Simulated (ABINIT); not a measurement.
# CaF2 (Fluorite): one start, several treatments of the self-energy, part 2 of 3

Wanted: the gap of CaF2 (Fluorite) under several approximations, with cost.

ABINIT 10.8.3; PBE and many-body steps on it, plane waves. Known limits of the many-body steps: not at the basis limit.

So far. Step 5 (G0W0, Hybertsen-Louie plasmon pole): Against G0W0 in ABINIT (6×6×6 mesh, 133 bands, screening to 190.5 eV, Godby-Needs plasmon pole), the gap moves by +0.603 eV. Step 6 (G0W0, von der Linden-Horsch plasmon pole): Against G0W0 in ABINIT (6×6×6 mesh, 133 bands, screening to 190.5 eV, Godby-Needs plasmon pole), the gap moves by +0.235 eV.

### Step 7. G0W0, Engel-Farid plasmon pole

Level of this step: G0W0 on PBE, plane waves, norm-conserving pseudopotentials (ABINIT).

File run.abi:

```
acell 3*1.0 Angstrom
rprim 
  -0.000000000000 2.731000000000 2.731000000000
  2.731000000000 0.000000000000 2.731000000000
  2.731000000000 2.731000000000 -0.000000000000
ntypat 2
znucl 20 9
natom 3
typat 1 2 2
xred 
  0.000000000000 0.000000000000 0.000000000000
  0.250000000000 0.250000000000 0.250000000000
  0.750000000000 0.750000000000 0.750000000000
pp_dirpath "pseudos"
pseudos "Ca.upf, F.upf"
ecut 36
ngkpt 6 6 6
nshiftk 1
shiftk 0 0 0
kptopt 1
chksymbreak 0
istwfk *1
occopt 1
irdwfk 1
optdriver 4
nband 133
gwcalctyp 0
ecutsigx 36
symsigma 1
nkptgw 2
kptgw 
  0.5000000000 0.5000000000 0.0000000000
  0.0000000000 0.0000000000 0.0000000000
bdgw 
  10 14
  10 15
ecuteps 7
irdscr 1
ppmodel 4
indata_prefix "in"
outdata_prefix "out"
tmpdata_prefix "tmp"
```

Launch:

```bash
$ OMP_NUM_THREADS=1 mpirun -n 8 abinit run.abi > log
```

The log of the run:

```text
.Version 10.8.3 of ABINIT. v10.8.2 released Aug 2026.

 Symmetries : space group Fm -3 m (#225); Bravais cF (face-center cubic)
[... echo of the input left out ...]
== DATASET  1 ==================================================================
-   mpi_nproc: 8, omp_nthreads: 1 (-1 if OMP is not activated)

--- !DatasetInfo
iteration_state: {dtset: 1, }
dimensions: {natom: 3, nkpt: 16, mband: 133, nsppol: 1, nspinor: 1, nspden: 1, mpw: 2874, }
cutoff_energies: {ecut:  36.0, pawecutdg:  -1.0, }
[...]
Band     E0 <VxcDFT>   SigX SigC(E0)      Z dSigC/dE  Sig(E)    E-E0       E
[...]
14  10.399 -14.763  -7.265  -4.054   0.880  -0.137 -11.734   3.029  13.428
       15  10.399 -14.763  -7.265  -4.054   0.880  -0.137 -11.734   3.029  13.428

== END DATASET(S) ==============================================================
================================================================================

 -outvars: echo values of variables after computation  --------
           etotal      0.0000000000E+00
            nband         133
             nkpt          16
          spgroup         225
 [... the other variables as echoed above ...]

 Calculation completed.
```

Run time: 18 s. Hardware: 8 MPI ranks of Intel Xeon Platinum 8259CL at 2.50GHz (Skylake/Cascade Lake), shared host; peak memory 2.1 GiB; 2.4 min of CPU time.

Numbers from this step:

```
G0W0 gap on the points computed              : 10.39 eV
starting gap on the mesh                     : 7.332 eV
k of the valence top                         : 0.5, 0.5, 0
k of the conduction bottom                   : 0, 0, 0
least direct G0W0 gap on the computed points : 10.72 eV
```

Against G0W0 in ABINIT (6×6×6 mesh, 133 bands, screening to 190.5 eV, Godby-Needs plasmon pole), the gap moves by +0.089 eV.

### Step 8. One-shot SEX

This step: one-shot SEX on PBE, plane waves, norm-conserving pseudopotentials.

run.abi, as its differences from that of step 7:

```diff
@@ -26,3 +26,3 @@
 nband 133
-gwcalctyp 0
+gwcalctyp 6
 ecutsigx 36
@@ -38,3 +38,2 @@
 irdscr 1
-ppmodel 4
 indata_prefix "in"
```

The log of the run:

```text
.Version 10.8.3 of ABINIT. v10.8.2 released Aug 2026.

 Symmetries : space group Fm -3 m (#225); Bravais cF (face-center cubic)
[... echo of the input left out ...]
== DATASET  1 ==================================================================
-   mpi_nproc: 8, omp_nthreads: 1 (-1 if OMP is not activated)

--- !DatasetInfo
iteration_state: {dtset: 1, }
dimensions: {natom: 3, nkpt: 16, mband: 133, nsppol: 1, nspinor: 1, nspden: 1, mpw: 2874, }
cutoff_energies: {ecut:  36.0, pawecutdg:  -1.0, }
[...]
Band     E0 <VxcDFT>   SigX SigC(E0)      Z dSigC/dE  Sig(E)    E-E0       E
[...]
14  10.399 -14.763  -7.265   2.799   1.000   0.000  -4.466  10.297  20.696
       15  10.399 -14.763  -7.265   2.799   1.000   0.000  -4.466  10.297  20.696

== END DATASET(S) ==============================================================
================================================================================

 -outvars: echo values of variables after computation  --------
           etotal      0.0000000000E+00
            nband         133
             nkpt          16
          spgroup         225
 [... the other variables as echoed above ...]

 Calculation completed.
```

Wall time 7.5 s (8 MPI ranks); peak memory 1.6 GiB.

This step gave:

| Item | Value |
| --- | --- |
| quasiparticle gap on the points computed | 6.823 eV |
| starting gap on the mesh | 7.332 eV |
| k of the valence top | 0.5, 0.5, 0 |
| k of the conduction bottom | 0, 0, 0 |
| least direct quasiparticle gap on the computed points | 7.319 eV |

Against G0W0 in ABINIT (6×6×6 mesh, 133 bands, screening to 190.5 eV, Godby-Needs plasmon pole), the gap moves by −3.479 eV.

### Step 9. One-shot COHSEX

This step: one-shot COHSEX on PBE, plane waves, norm-conserving pseudopotentials.

run.abi, as its differences from that of step 8:

```diff
@@ -26,3 +26,3 @@
 nband 133
-gwcalctyp 6
+gwcalctyp 7
 ecutsigx 36
```

The log of the run:

```text
.Version 10.8.3 of ABINIT. v10.8.2 released Aug 2026.

 Symmetries : space group Fm -3 m (#225); Bravais cF (face-center cubic)
[... echo of the input left out ...]
== DATASET  1 ==================================================================
-   mpi_nproc: 8, omp_nthreads: 1 (-1 if OMP is not activated)

--- !DatasetInfo
iteration_state: {dtset: 1, }
dimensions: {natom: 3, nkpt: 16, mband: 133, nsppol: 1, nspinor: 1, nspden: 1, mpw: 2874, }
cutoff_energies: {ecut:  36.0, pawecutdg:  -1.0, }
[...]
Band     E0 <VxcDFT>   SigX SigC(E0)      Z dSigC/dE  Sig(E)    E-E0       E
[...]
14  10.399 -14.763  -7.265  -5.877   1.000   0.000 -13.142   1.621  12.020
       15  10.399 -14.763  -7.265  -5.877   1.000   0.000 -13.142   1.621  12.020

== END DATASET(S) ==============================================================
================================================================================

 -outvars: echo values of variables after computation  --------
           etotal      0.0000000000E+00
            nband         133
             nkpt          16
          spgroup         225
 [... the other variables as echoed above ...]

 Calculation completed.
```

It took 7.7 s on 8 MPI ranks; peak memory 1.6 GiB.

Numbers from this step:

```
quasiparticle gap on the points computed              : 12.40 eV
starting gap on the mesh                              : 7.332 eV
k of the valence top                                  : 0.5, 0.5, 0
k of the conduction bottom                            : 0, 0, 0
least direct quasiparticle gap on the computed points : 12.71 eV
```

Against G0W0 in ABINIT (6×6×6 mesh, 133 bands, screening to 190.5 eV, Godby-Needs plasmon pole), the gap moves by +2.100 eV.

### Step 10. One-shot Hartree-Fock

This step: one-shot Hartree-Fock on PBE, plane waves, norm-conserving pseudopotentials.

run.abi, as its differences from that of step 9:

```diff
@@ -25,4 +25,4 @@
 optdriver 4
-nband 133
-gwcalctyp 7
+nband 16
+gwcalctyp 5
 ecutsigx 36
@@ -36,4 +36,4 @@
   10 15
-ecuteps 7
-irdscr 1
+ixc_sigma 40
+fftgw 31
 indata_prefix "in"
```

The log of the run:

```text
.Version 10.8.3 of ABINIT. v10.8.2 released Aug 2026.

 Symmetries : space group Fm -3 m (#225); Bravais cF (face-center cubic)
[... echo of the input left out ...]
== DATASET  1 ==================================================================
-   mpi_nproc: 8, omp_nthreads: 1 (-1 if OMP is not activated)

--- !DatasetInfo
iteration_state: {dtset: 1, }
dimensions: {natom: 3, nkpt: 16, mband: 16, nsppol: 1, nspinor: 1, nspden: 1, mpw: 2874, }
cutoff_energies: {ecut:  36.0, pawecutdg:  -1.0, }
[...]
Band     E0 <VxcDFT>   SigX SigC(E0)      Z dSigC/dE  Sig(E)    E-E0       E
[...]
14  10.399 -14.763  -7.265   0.000   1.000   0.000  -7.265   7.498  17.897
       15  10.399 -14.763  -7.265   0.000   1.000   0.000  -7.265   7.498  17.897

== END DATASET(S) ==============================================================
================================================================================

 -outvars: echo values of variables after computation  --------
           etotal      0.0000000000E+00
            nband          16
             nkpt          16
          spgroup         225
 [... the other variables as echoed above ...]

 Calculation completed.
```

Run time: 5 s. Hardware: 8 MPI ranks; peak memory 0.72 GiB; 38 s of CPU time.

This step gave:

| Item | Value |
| --- | --- |
| quasiparticle gap on the points computed | 19.08 eV |
| starting gap on the mesh | 7.332 eV |
| k of the valence top | 0.5, 0.5, 0 |
| k of the conduction bottom | 0, 0, 0 |
| least direct quasiparticle gap on the computed points | 19.36 eV |

Against G0W0 in ABINIT (6×6×6 mesh, 133 bands, screening to 190.5 eV, Godby-Needs plasmon pole), the gap moves by +8.781 eV.

### Step 11. Screening, 6×6×6 mesh, 133 bands, screening to 190.5 eV

This step: RPA screening on PBE, plane waves, norm-conserving pseudopotentials.

run.abi, as its differences from that of step 10:

```diff
@@ -24,16 +24,14 @@
 irdwfk 1
-optdriver 4
-nband 16
-gwcalctyp 5
-ecutsigx 36
-symsigma 1
-nkptgw 2
-kptgw 
-  0.5000000000 0.5000000000 0.0000000000
-  0.0000000000 0.0000000000 0.0000000000
-bdgw 
-  10 14
-  10 15
-ixc_sigma 40
-fftgw 31
+optdriver 3
+nband 133
+ecuteps 7
+inclvkb 2
+awtr 1
+symchi 1
+gwcalctyp 2
+nfreqre 16
+freqremax 40 eV
+nfreqim 8
+spmeth 1
+nomegasf 120
 indata_prefix "in"
```

The log of the run:

```text
.Version 10.8.3 of ABINIT. v10.8.2 released Aug 2026.

 Symmetries : space group Fm -3 m (#225); Bravais cF (face-center cubic)
[... echo of the input left out ...]
== DATASET  1 ==================================================================
-   mpi_nproc: 8, omp_nthreads: 1 (-1 if OMP is not activated)

--- !DatasetInfo
iteration_state: {dtset: 1, }
dimensions: {natom: 3, nkpt: 16, mband: 133, nsppol: 1, nspinor: 1, nspden: 1, mpw: 2874, }
cutoff_energies: {ecut:  36.0, pawecutdg:  -1.0, }
electrons: {nelect:   2.40000000E+01, charge:   0.00000000E+00, occopt:   1.00000000E+00, tsmear:   1.00000000E-02, }

 SCREENING: Calculation of the susceptibility and dielectric matrices

 Based on a program developped by R.W. Godby, V. Olevano, G. Onida, and L. Reining.
 Incorporated in ABINIT by V. Olevano, G.-M. Rignanese, and M. Torrent.
.Using double precision arithmetic ; gwpc =  8

[... cell and pseudopotentials left out ...]
--------------------------------------------------------------------------------

 ==== K-mesh for the wavefunctions ====
 Number of points in the irreducible wedge :    16
[... list of points left out ...]
 Together with 48 symmetry operations and time-reversal symmetry
 yields   216 points in the full Brillouin Zone.

 ==== Q-mesh for the screening function ====
 Number of points in the irreducible wedge :    16
[... list of points left out ...]
 Together with 48 symmetry operations and time-reversal symmetry
 yields   216 points in the full Brillouin Zone.

 setmesh: FFT mesh size selected  =    30x   30x   30
          total number of points  =        27000

 vcoul_init : cutoff-mode = AUXILIARY_FUNCTION
 q-points for optical limit:   1
     1)      0.000010    0.000020    0.000030

- screening: taking advantage of time-reversal symmetry
- Maximum band index for partially occupied states nbvw = 12
- Remaining bands to be divided among processors   nbcw = 121
- Number of bands treated by each node ~15

 Number of electrons calculated from density =   24.0000; Expected =   24.0000
 average of density, n =  0.087301
 r_s =    1.3984
 omega_plasma =   28.5013 [eV]

 calculating chi0 at frequencies [eV] :
  1    0.000000E+00    0.000000E+00
  2    2.666667E+00    0.000000E+00
  3    5.333333E+00    0.000000E+00
[...]
23    0.000000E+00    7.258797E+01
 24    0.000000E+00    1.022046E+02

--------------------------------------------------------------------------------
  q-point number  1        q = ( 0.000000, 0.000000, 0.000000) [r.l.u.]
--------------------------------------------------------------------------------
[... chi0 elements left out ...]
  [... further frequencies ...]

 No. of calculated frequencies >  15, stop printing
 For q-point:  0.000010 0.000020 0.000030
  dielectric constant =   2.1832
  dielectric constant without local fields =   2.3684

  Average fulfillment of the sum rule on Im[epsilon] for q-point    1 :     68.27  [%]
[... wings left out ...]
  q-point number  2        q = ( 0.166667, 0.000000, 0.000000) [r.l.u.]
--------------------------------------------------------------------------------
[... chi0 elements left out ...]
  [... further frequencies ...]

 No. of calculated frequencies >  15, stop printing
  Average fulfillment of the sum rule on Im[epsilon] for q-point    2 :     79.61  [%]

 [... 14 further q-points ...]
```

The job ended after 9.3 min (8 MPI ranks; peak memory 3.1 GiB).

This step gave:

```
ε∞ with local fields, on this mesh, along the program's q direction : 2.183
the same without local fields                                       : 2.368
plasma frequency                                                    : 28.50 eV
plane waves in the screening matrix                                 : 259
```

### Step 12. G0W0, contour deformation

This step: G0W0 on PBE, plane waves, norm-conserving pseudopotentials.

run.abi, as its differences from that of step 11:

```diff
@@ -24,14 +24,16 @@
 irdwfk 1
-optdriver 3
+optdriver 4
 nband 133
+gwcalctyp 2
+ecutsigx 36
+symsigma 1
+nkptgw 2
+kptgw 
+  0.5000000000 0.5000000000 0.0000000000
+  0.0000000000 0.0000000000 0.0000000000
+bdgw 
+  10 14
+  10 15
 ecuteps 7
-inclvkb 2
-awtr 1
-symchi 1
-gwcalctyp 2
-nfreqre 16
-freqremax 40 eV
-nfreqim 8
-spmeth 1
-nomegasf 120
+irdscr 1
 indata_prefix "in"
```

The log of the run:

```text
.Version 10.8.3 of ABINIT. v10.8.2 released Aug 2026.

 Symmetries : space group Fm -3 m (#225); Bravais cF (face-center cubic)
[... echo of the input left out ...]
== DATASET  1 ==================================================================
-   mpi_nproc: 8, omp_nthreads: 1 (-1 if OMP is not activated)

--- !DatasetInfo
iteration_state: {dtset: 1, }
dimensions: {natom: 3, nkpt: 16, mband: 133, nsppol: 1, nspinor: 1, nspden: 1, mpw: 2874, }
cutoff_energies: {ecut:  36.0, pawecutdg:  -1.0, }
[...]
Band     E0 <VxcDFT>   SigX SigC(E0)      Z dSigC/dE  Sig(E)    E-E0       E
[...]
15  10.399 -14.763  -7.265  -3.965   0.851  -0.175 -11.757   3.006  13.406
       15   0.000   0.000   0.000  -0.001   0.000   0.000  -0.001  -0.001  -0.001

== END DATASET(S) ==============================================================
================================================================================

 -outvars: echo values of variables after computation  --------
           etotal      0.0000000000E+00
            nband         133
             nkpt          16
          spgroup         225
 [... the other variables as echoed above ...]

 Calculation completed.
```

Run time: 21 s. Hardware: 8 MPI ranks; peak memory 2.9 GiB; 2.8 min of CPU time.

This step gave:

* G0W0 gap on the points computed: 10.28 eV
* starting gap on the mesh: 7.332 eV
* k of the valence top: 0.5, 0.5, 0
* k of the conduction bottom: 0, 0, 0
* least direct G0W0 gap on the computed points: 10.60 eV

Against G0W0 in ABINIT (6×6×6 mesh, 133 bands, screening to 190.5 eV, Godby-Needs plasmon pole), the gap moves by −0.018 eV.

[end of part 2 of 3]

[Paths, hosts, dates, memory and timing lines, banners, echoed tables and standing remarks are left out of the program output.]

[Logs are printed without paths, hosts, clocks, repeated set-up lines and the standing remarks that a program may print on its own settings, such as how far it seeks lower states.]

[Runs of the session that timed out or met a known fault of the program may be left out.]

[Hosts, paths, dates, database ids (printed as entryN), source tags and the programs' standing remarks are cut or masked in the printed files.]

[G0W0 gaps are taken among the corrected bands and points alone; a level outside them can change the order at an edge.]

[Where the unnamed code stands beside ABINIT at settings called matched, ABINIT's density can come from a denser mesh and the files from another edition; pairs whose starting gaps differed by over 0.03 eV were left out, so agreement reads better than it is.]
